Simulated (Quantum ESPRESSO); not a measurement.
# ZrO2 (Cubic zirconia): zone-centre phonons, part 4 of 5

Aim: the zone-centre modes of ZrO2 (Cubic zirconia).

Quantum ESPRESSO 7.5; DFT PBE, scalar-relativistic, plane waves, PseudoDojo norm-conserving pseudopotentials.

So far. Step 6 (Modes with the sum rule): The rule moves no optical mode by more than 0.1 cm⁻¹. Step 9 (The LO-TO splitting (1 0 0)): The field moves one mode, from 219 to 635 cm⁻¹; the others stay.

The database entry behind the starting cell differs from later determinations by our own check (about 0.5 % short), so it need not match the best structure at ambient conditions.

## 10. Self-consistent run for the response, volume × 0.94

Bonds stiffen under compression, so frequencies follow the volume; the atoms are not relaxed anew.

scf.in reads:

```
&control
   calculation = 'scf'
   prefix = 'x'
   outdir = './tmp'
   pseudo_dir = './pseudo'
   tprnfor = .true.
   tstress = .true.
/
&system
   ibrav = 0
   nat = 3
   ntyp = 2
   ecutwfc = 92.0
   occupations = 'fixed'
   nbnd = 14
/
&electrons
   conv_thr = 1.0d-12
   mixing_beta = 0.7
   electron_maxstep = 100
/
ATOMIC_SPECIES
 Zr     91.2240  Zr.upf
 O      15.9990  O.upf
CELL_PARAMETERS angstrom
    -2.504341504    0.000000000    2.504341504
     0.000000000    2.504341504    2.504341504
    -2.504341504    2.504341504    0.000000000
ATOMIC_POSITIONS crystal
 Zr     0.000000000   0.000000000   0.000000000
 O      0.750000000   0.750000000   0.750000000
 O      0.250000000   0.250000000   0.250000000
K_POINTS automatic
 8 8 8 0 0 0
```

Command:

```
$ OMP_NUM_THREADS=1 mpirun -n 4 pw.x -nk 4 -in scf.in > scf.out
```

The program printed:

```text
[banners, grids, parts of the stress and lines that vanish by symmetry left out]
[banner, memory and clock lines left out]
Program PWSCF v.7.5

[...]
kinetic-energy cutoff     =      92.0000  Ry
     charge density cutoff     =     368.0000  Ry
     scf convergence threshold =      1.0E-12
[...]
Exchange-correlation= PBE
                           (   1   4   3   4   0   0   0)
[...]
48 Sym. Ops., with inversion, found
[...]
number of k points=    29
[...]
End of self-consistent calculation
[...]
highest occupied, lowest unoccupied level (ev):    13.0260   16.5251
!    total energy              =    -167.80649232 Ry
[...]
convergence has been achieved in  23 iterations
[...]
atom    1 type  1   force =     0.00000000   -0.00000000    0.00000000
     atom    2 type  2   force =    -0.00000000   -0.00000000    0.00000000
     atom    3 type  2   force =     0.00000000    0.00000000   -0.00000000
     Total force =     0.000000     Total SCF correction =     0.000000
[...]
total   stress  (Ry/bohr**3)                   (kbar)     P=      166.73
[...]
XML data file, charge density, pseudopotentials, collected wavefunctions
```

It took 15 s on 4 MPI ranks of Intel Xeon Platinum 8375C at 2.90GHz (Ice Lake), shared host; 58 s of CPU time.

Numbers from this step:

```
volume per atom   : 10.47 Å³
pressure          : 16.67 GPa
gap on the k-mesh : 3.499 eV
```

## 11. Zone-centre response, volume × 0.94

It starts from a fresh copy of the ground state of step 10.

ph.in reads:

```
phonons
&inputph
   prefix = 'x'
   outdir = './tmp'
   fildyn = 's.dyn'
   tr2_ph = 1.0d-18
   epsil = .true.
/
0.000000000000 0.000000000000 0.000000000000
```

Command:

```
$ OMP_NUM_THREADS=1 mpirun -n 4 ph.x -nk 4 -in ph.in > ph.out
```

The program printed:

```text
[banners, grids, parts of the stress and lines that vanish by symmetry left out]
[banner, memory and clock lines left out]
Program PHONON v.7.5

     ./tmp/x.save/

     IMPORTANT: XC functional enforced from input :
     Exchange-correlation= PBE
                           (   1   4   3   4   0   0   0)
     Any further DFT definition will be discarded
     Please, verify this is what you really want

     G-vector sticks info

     Reading collected, re-writing distributed wavefunctions in ./tmp/

     Number and degeneracy of irreps per q-point
       N         xq(1)         xq(2)         xq(3)   N irreps
       1   0.000000000   0.000000000   0.000000000       3
        3   3   3

     Calculation of q =    0.0000000   0.0000000   0.0000000

     phonons

     bravais-lattice index     =            0
     lattice parameter (alat)  =       6.6928  a.u.
     unit-cell volume          =     211.9860 (a.u.)^3
     number of atoms/cell      =            3
     number of atomic types    =            2
     kinetic-energy cut-off    =      92.0000  Ry
     charge density cut-off    =     368.0000  Ry
     convergence threshold     =      1.0E-18
     beta                      =       0.7000
     number of iterations used =            4
     Exchange-correlation= PBE
                           (   1   4   3   4   0   0   0)

     celldm(1)=    6.69279  celldm(2)=    0.00000  celldm(3)=    0.00000
     celldm(4)=    0.00000  celldm(5)=    0.00000  celldm(6)=    0.00000

     crystal axes: (cart. coord. in units of alat)
               a(1) = ( -0.7071  0.0000  0.7071 )
               a(2) = (  0.0000  0.7071  0.7071 )
               a(3) = ( -0.7071  0.7071  0.0000 )

     reciprocal axes: (cart. coord. in units 2 pi/alat)
               b(1) = ( -0.7071 -0.7071  0.7071 )
               b(2) = (  0.7071  0.7071  0.7071 )
               b(3) = ( -0.7071  0.7071 -0.7071 )

     Atoms inside the unit cell:

     Cartesian axes

     site n.  atom      mass           positions (alat units)
        1  Zr     91.2240   tau(    1) = (    0.00000    0.00000    0.00000  )
        2  O      15.9990   tau(    2) = (   -1.06066    1.06066    1.06066  )
        3  O      15.9990   tau(    3) = (   -0.35355    0.35355    0.35355  )

     Computing dynamical matrix for
                    q = (   0.0000000   0.0000000   0.0000000 )

     49 Sym.Ops. (with q -> -q+G )

     G cutoff =  417.5446  (  25269 G-vectors)     FFT grid: ( 45, 45, 45)
     number of k points=    29
                       cart. coord. in units 2pi/alat
        k(    1) = (   0.0000000   0.0000000   0.0000000), wk =   0.0039062
        k(    2) = (  -0.0883883   0.0883883  -0.0883883), wk =   0.0312500
        k(    3) = (  -0.1767767   0.1767767  -0.1767767), wk =   0.0312500
        [... further k-points left out ...]

     PseudoPot. # 1 for Zr read from file:
     ./pseudo/Zr.upf
     Pseudo is Norm-conserving + core correction, Zval = 12.0
     Using radial grid of 1622 points,  6 beta functions with:
                l(1) =   0
                l(2) =   0
                l(3) =   1
                l(4) =   1
                l(5) =   2
                l(6) =   2

     PseudoPot. # 2 for O  read from file:
     ./pseudo/O.upf
     Pseudo is Norm-conserving + core correction, Zval =  6.0
     Using radial grid of  936 points,  5 beta functions with:
                l(1) =   0
                l(2) =   0
                l(3) =   1
                l(4) =   1
                l(5) =   2

     Mode symmetry, O_h (m-3m)  point group:

     Electric field:
     Dielectric constant
     Born effective charges as d Force / d E

     Atomic displacements:
     There are    3 irreducible representations

     Representation     1      3 modes -  To be done

     Representation     2      3 modes -  To be done

     Representation     3      3 modes -  To be done

     Alpha used in Ewald sum =   2.8000

     Electric Fields Calculation

      iter #   1   av.it.:   7.6
      thresh= 1.000E-02 alpha_mix =  0.700 |ddv_scf|^2 =  2.402E-08

      iter #   2   av.it.:  14.1
      thresh= 1.550E-05 alpha_mix =  0.700 |ddv_scf|^2 =  1.586E-09

      iter #   3   av.it.:  13.9
      thresh= 3.983E-06 alpha_mix =  0.700 |ddv_scf|^2 =  1.580E-10

      iter #   4   av.it.:  13.8
      thresh= 1.257E-06 alpha_mix =  0.700 |ddv_scf|^2 =  5.874E-12

      iter #   5   av.it.:  13.3
      thresh= 2.424E-07 alpha_mix =  0.700 |ddv_scf|^2 =  8.276E-14

      iter #   6   av.it.:  14.2
      thresh= 2.877E-08 alpha_mix =  0.700 |ddv_scf|^2 =  4.685E-16

      iter #   7   av.it.:  13.1
      thresh= 2.164E-09 alpha_mix =  0.700 |ddv_scf|^2 =  5.120E-17

      iter #   8   av.it.:  13.3
      thresh= 7.155E-10 alpha_mix =  0.700 |ddv_scf|^2 =  1.896E-19

     End of electric fields calculation

          Dielectric constant in cartesian axis

          (       5.701580137      -0.000000000      -0.000000000 )
          (      -0.000000000       5.701580137       0.000000000 )
          (      -0.000000000       0.000000000       5.701580137 )

          Effective charges (d Force / dE) in cartesian axis without acoustic sum rule applied (asr)

           atom    1  Zr    Mean Z*:        5.76190
      Ex  (        5.76190       -0.00000       -0.00000 )
      Ey  (       -0.00000        5.76190        0.00000 )
      Ez  (       -0.00000        0.00000        5.76190 )
           atom    2  O     Mean Z*:       -2.88080
      Ex  (       -2.88080       -0.00000       -0.00000 )
      Ey  (       -0.00000       -2.88080       -0.00000 )
      Ez  (       -0.00000       -0.00000       -2.88080 )
           atom    3  O     Mean Z*:       -2.88080
      Ex  (       -2.88080       -0.00000       -0.00000 )
      Ey  (       -0.00000       -2.88080       -0.00000 )
      Ez  (       -0.00000       -0.00000       -2.88080 )

          Effective charges Sum: Mean:        0.00030
              0.00030       -0.00000       -0.00000
             -0.00000        0.00030        0.00000
             -0.00000        0.00000        0.00030

          Effective charges (d Force / dE) in cartesian axis with asr applied:
           atom    1  Zr    Mean Z*:        5.76180
      E*x (        5.76180        0.00000        0.00000 )
      E*y (        0.00000        5.76180        0.00000 )
      E*z (       -0.00000        0.00000        5.76180 )
           atom    2  O     Mean Z*:       -2.88090
      E*x (       -2.88090       -0.00000       -0.00000 )
      E*y (       -0.00000       -2.88090       -0.00000 )
      E*z (       -0.00000       -0.00000       -2.88090 )
           atom    3  O     Mean Z*:       -2.88090
      E*x (       -2.88090       -0.00000        0.00000 )
      E*y (        0.00000       -2.88090       -0.00000 )
      E*z (        0.00000       -0.00000       -2.88090 )

     Representation #   1 modes #   1   2   3

     Self-consistent Calculation

      iter #   1   av.it.:   8.1
      thresh= 1.000E-02 alpha_mix =  0.700 |ddv_scf|^2 =  7.462E-07

      iter #   2   av.it.:  14.2
      thresh= 8.639E-05 alpha_mix =  0.700 |ddv_scf|^2 =  2.137E-08

      iter #   3   av.it.:  14.1
      thresh= 1.462E-05 alpha_mix =  0.700 |ddv_scf|^2 =  5.883E-11

      iter #   4   av.it.:  14.2
      thresh= 7.670E-07 alpha_mix =  0.700 |ddv_scf|^2 =  4.744E-13

      iter #   5   av.it.:  13.8
      thresh= 6.887E-08 alpha_mix =  0.700 |ddv_scf|^2 =  5.566E-15

      iter #   6   av.it.:  14.1
      thresh= 7.460E-09 alpha_mix =  0.700 |ddv_scf|^2 =  6.905E-17

[...]
End of self-consistent calculation

     Convergence has been achieved

     Representation #   2 modes #   4   5   6

     Self-consistent Calculation

[...]
End of self-consistent calculation

     Convergence has been achieved

     Representation #   3 modes #   7   8   9

     Self-consistent Calculation

[...]
iter #   2   av.it.:  14.3
      thresh= 8.752E-05 alpha_mix =  0.700 |ddv_scf|^2 =  5.605E-08

      iter #   3   av.it.:  14.2
      thresh= 2.367E-05 alpha_mix =  0.700 |ddv_scf|^2 =  5.583E-10

      iter #   4   av.it.:  13.9
      thresh= 2.363E-06 alpha_mix =  0.700 |ddv_scf|^2 =  1.682E-12

      iter #   5   av.it.:  13.9
      thresh= 1.297E-07 alpha_mix =  0.700 |ddv_scf|^2 =  1.765E-14

      iter #   6   av.it.:  13.9
      thresh= 1.328E-08 alpha_mix =  0.700 |ddv_scf|^2 =  6.824E-16

      iter #   7   av.it.:  13.9
      thresh= 2.612E-09 alpha_mix =  0.700 |ddv_scf|^2 =  7.601E-18

      iter #   8   av.it.:  13.6
      thresh= 2.757E-10 alpha_mix =  0.700 |ddv_scf|^2 =  4.038E-19

     End of self-consistent calculation

     Convergence has been achieved

     Number of q in the star =    1
     List of q in the star:
          1   0.000000000   0.000000000   0.000000000

          Dielectric constant in cartesian axis

          (       5.701580137      -0.000000000      -0.000000000 )
          (      -0.000000000       5.701580137       0.000000000 )
          (      -0.000000000       0.000000000       5.701580137 )

          Effective charges (d Force / dE) in cartesian axis without acoustic sum rule applied (asr)

           atom    1  Zr    Mean Z*:        5.76190
      Ex  (        5.76190       -0.00000       -0.00000 )
      Ey  (       -0.00000        5.76190        0.00000 )
      Ez  (       -0.00000        0.00000        5.76190 )
           atom    2  O     Mean Z*:       -2.88080
      Ex  (       -2.88080       -0.00000       -0.00000 )
      Ey  (       -0.00000       -2.88080       -0.00000 )
      Ez  (       -0.00000       -0.00000       -2.88080 )
           atom    3  O     Mean Z*:       -2.88080
      Ex  (       -2.88080       -0.00000       -0.00000 )
      Ey  (       -0.00000       -2.88080       -0.00000 )
      Ez  (       -0.00000       -0.00000       -2.88080 )

          Effective charges Sum: Mean:        0.00030
              0.00030       -0.00000       -0.00000
             -0.00000        0.00030        0.00000
             -0.00000        0.00000        0.00030

          Effective charges (d Force / dE) in cartesian axis with asr applied:
           atom    1  Zr    Mean Z*:        5.76180
      E*x (        5.76180        0.00000        0.00000 )
      E*y (        0.00000        5.76180        0.00000 )
      E*z (       -0.00000        0.00000        5.76180 )
           atom    2  O     Mean Z*:       -2.88090
      E*x (       -2.88090       -0.00000       -0.00000 )
      E*y (       -0.00000       -2.88090       -0.00000 )
      E*z (       -0.00000       -0.00000       -2.88090 )
           atom    3  O     Mean Z*:       -2.88090
      E*x (       -2.88090       -0.00000        0.00000 )
      E*y (        0.00000       -2.88090       -0.00000 )
      E*z (        0.00000       -0.00000       -2.88090 )

     Diagonalizing the dynamical matrix

     q = (    0.000000000   0.000000000   0.000000000 )

 **************************************************************************
     freq (    1) =      -0.041696 [THz] =      -1.390841 [cm-1]
     freq (    2) =      -0.041696 [THz] =      -1.390841 [cm-1]
     freq (    3) =      -0.041696 [THz] =      -1.390841 [cm-1]
     freq (    4) =       8.619664 [THz] =     287.521057 [cm-1]
     freq (    5) =       8.619664 [THz] =     287.521057 [cm-1]
     freq (    6) =       8.619664 [THz] =     287.521057 [cm-1]
     freq (    7) =      18.085631 [THz] =     603.271707 [cm-1]
     freq (    8) =      18.085631 [THz] =     603.271707 [cm-1]
     freq (    9) =      18.085631 [THz] =     603.271707 [cm-1]
 **************************************************************************

     Mode symmetry, O_h (m-3m)  point group:

     freq (   1-   3) =         -1.4  [cm-1]   --> T_1u G_15  G_4- I
     freq (   4-   6) =        287.5  [cm-1]   --> T_1u G_15  G_4- I
     freq (   7-   9) =        603.3  [cm-1]   --> T_2g G_25' G_5+ R
```

Elapsed: 3.1 min, on 4 MPI ranks.

Numbers from this step:

```
miss of the charge sum rule                                       : 3.00e-4 e
largest acoustic frequency at the zone centre before the sum rule : -1.39 cm⁻¹
highest optical zone-centre mode (no LO-TO term)                  : 603.3 cm⁻¹
lowest optical zone-centre mode                                   : 287.5 cm⁻¹
mean high-frequency dielectric constant                           : 5.702
largest Born charge in size (third of the trace)                  : 5.762 e
```

Born charge (rows field, columns displacement), before the sum rule (e), principal values of the symmetric part by kind of site:

| atom | atoms with these values | low | middle | high | mean |
| --- | --- | --- | --- | --- | --- |
| Zr1 | 1 | 5.76 | 5.76 | 5.76 | 5.76 |
| O2 | 2 | -2.88 | -2.88 | -2.88 | -2.88 |

In full for Zr1:

```
5.76 0.00 0.00
0.00 5.76 0.00
0.00 0.00 5.76
```

High-frequency dielectric tensor:

```
5.70 0.00 0.00
0.00 5.70 0.00
0.00 0.00 5.70
```

The highest optical mode without the LO-TO term lies at 603.3 cm⁻¹, and the lowest at 287.5 cm⁻¹.

## 12. Ground state, volume × 0.97

Changes to scf.in since step 10:

```diff
@@ -25,5 +25,5 @@
 CELL_PARAMETERS angstrom
-    -2.504341504    0.000000000    2.504341504
-     0.000000000    2.504341504    2.504341504
-    -2.504341504    2.504341504    0.000000000
+    -2.530704931    0.000000000    2.530704931
+     0.000000000    2.530704931    2.530704931
+    -2.530704931    2.530704931    0.000000000
 ATOMIC_POSITIONS crystal
```

Command:

```
$ OMP_NUM_THREADS=1 mpirun -n 4 pw.x -nk 4 -in scf.in > scf.out
```

The program printed:

```text
[banners, grids, parts of the stress and lines that vanish by symmetry left out]
[banner, memory and clock lines left out]
Program PWSCF v.7.5

[...]
kinetic-energy cutoff     =      92.0000  Ry
     charge density cutoff     =     368.0000  Ry
     scf convergence threshold =      1.0E-12
[...]
Exchange-correlation= PBE
                           (   1   4   3   4   0   0   0)
[...]
48 Sym. Ops., with inversion, found
[...]
number of k points=    29
[...]
End of self-consistent calculation
[...]
highest occupied, lowest unoccupied level (ev):    12.4985   15.9117
!    total energy              =    -167.81204152 Ry
[...]
convergence has been achieved in  18 iterations
[...]
atom    1 type  1   force =     0.00000000    0.00000000    0.00000000
     atom    2 type  2   force =     0.00000000    0.00000000   -0.00000000
     atom    3 type  2   force =     0.00000000   -0.00000000    0.00000000
     Total force =     0.000000     Total SCF correction =     0.000000
[...]
total   stress  (Ry/bohr**3)                   (kbar)     P=       76.85
[...]
XML data file, charge density, pseudopotentials, collected wavefunctions
```

Elapsed: 12 s, on 4 MPI ranks.

Read from the output:

| Quantity | Value |
| --- | --- |
| volume per atom | 10.81 Å³ |
| pressure | 7.685 GPa |
| gap on the k-mesh | 3.413 eV |

## 13. Zone-centre response, volume × 0.97

It starts from a fresh copy of the ground state of step 12.

ph.in is that of step 11.

Command:

```
$ OMP_NUM_THREADS=1 mpirun -n 4 ph.x -nk 4 -in ph.in > ph.out
```

The program printed:

```text
[banners, grids, parts of the stress and lines that vanish by symmetry left out]
[banner, memory and clock lines left out]
Program PHONON v.7.5

[...]
Exchange-correlation= PBE
                           (   1   4   3   4   0   0   0)
[...]
kinetic-energy cut-off    =      92.0000  Ry
     charge density cut-off    =     368.0000  Ry
     convergence threshold     =      1.0E-18
[...]
Exchange-correlation= PBE
                           (   1   4   3   4   0   0   0)
[...]
q = (   0.0000000   0.0000000   0.0000000 )
     49 Sym.Ops. (with q -> -q+G )
     G cutoff =  426.3820  (  26229 G-vectors)     FFT grid: ( 45, 45, 45)
     number of k points=    29
[...]
Mode symmetry, O_h (m-3m)  point group:
[...]
Dielectric constant
[...]
End of electric fields calculation
          Dielectric constant in cartesian axis
          (       5.736602071       0.000000000      -0.000000000 )
[...]
Effective charges Sum: Mean:        0.00031
[...]
Effective charges (d Force / dE) in cartesian axis with asr applied:
           atom    1  Zr    Mean Z*:        5.75382
[...]
atom    2  O     Mean Z*:       -2.87691
[...]
atom    3  O     Mean Z*:       -2.87691
[...]
q = (    0.000000000   0.000000000   0.000000000 )
[...]
freq (    1) =       0.022758 [THz] =       0.759113 [cm-1]
     freq (    2) =       0.022758 [THz] =       0.759113 [cm-1]
     freq (    3) =       0.022758 [THz] =       0.759113 [cm-1]
     freq (    4) =       7.605918 [THz] =     253.706102 [cm-1]
     freq (    5) =       7.605918 [THz] =     253.706102 [cm-1]
     freq (    6) =       7.605918 [THz] =     253.706102 [cm-1]
     freq (    7) =      17.270828 [THz] =     576.092815 [cm-1]
     freq (    8) =      17.270828 [THz] =     576.092815 [cm-1]
     freq (    9) =      17.270828 [THz] =     576.092815 [cm-1]
[...]
Mode symmetry, O_h (m-3m)  point group:
     freq (   1-   3) =          0.8  [cm-1]   --> T_1u G_15  G_4- I
     freq (   4-   6) =        253.7  [cm-1]   --> T_1u G_15  G_4- I
     freq (   7-   9) =        576.1  [cm-1]   --> T_2g G_25' G_5+ R
```

The job ended after 3.1 min (4 MPI ranks).

This step gave:

| Quantity | Value |
| --- | --- |
| largest acoustic frequency at the zone centre before the sum rule | 0.76 cm⁻¹ |
| highest optical zone-centre mode (no LO-TO term) | 576.1 cm⁻¹ |
| lowest optical zone-centre mode | 253.7 cm⁻¹ |
| mean high-frequency dielectric constant | 5.737 |
| largest Born charge in size (third of the trace) | 5.754 e |

Born charge (rows field, columns displacement), before the sum rule (e), principal values of the symmetric part by kind of site:

| atom | atoms with these values | low | middle | high | mean |
| --- | --- | --- | --- | --- | --- |
| Zr1 | 1 | 5.75 | 5.75 | 5.75 | 5.75 |
| O2 | 2 | -2.88 | -2.88 | -2.88 | -2.88 |

In full for O2:

```
-2.88  0.00  0.00
 0.00 -2.88  0.00
 0.00  0.00 -2.88
```

The highest optical mode without the LO-TO term lies at 576.1 cm⁻¹, -27.2 from the run before, and the lowest at 253.7 cm⁻¹.

[end of part 4 of 5]

[Host names and launcher messages were left out of these logs when they were recorded.]

[Logs are printed without paths, hosts, clocks, repeated set-up lines and the standing remarks that a program may print on its own settings, such as how far it seeks lower states.]

[Hosts, paths, dates, database ids (printed as entryN), source tags and the programs' standing remarks are cut or masked in the printed files.]
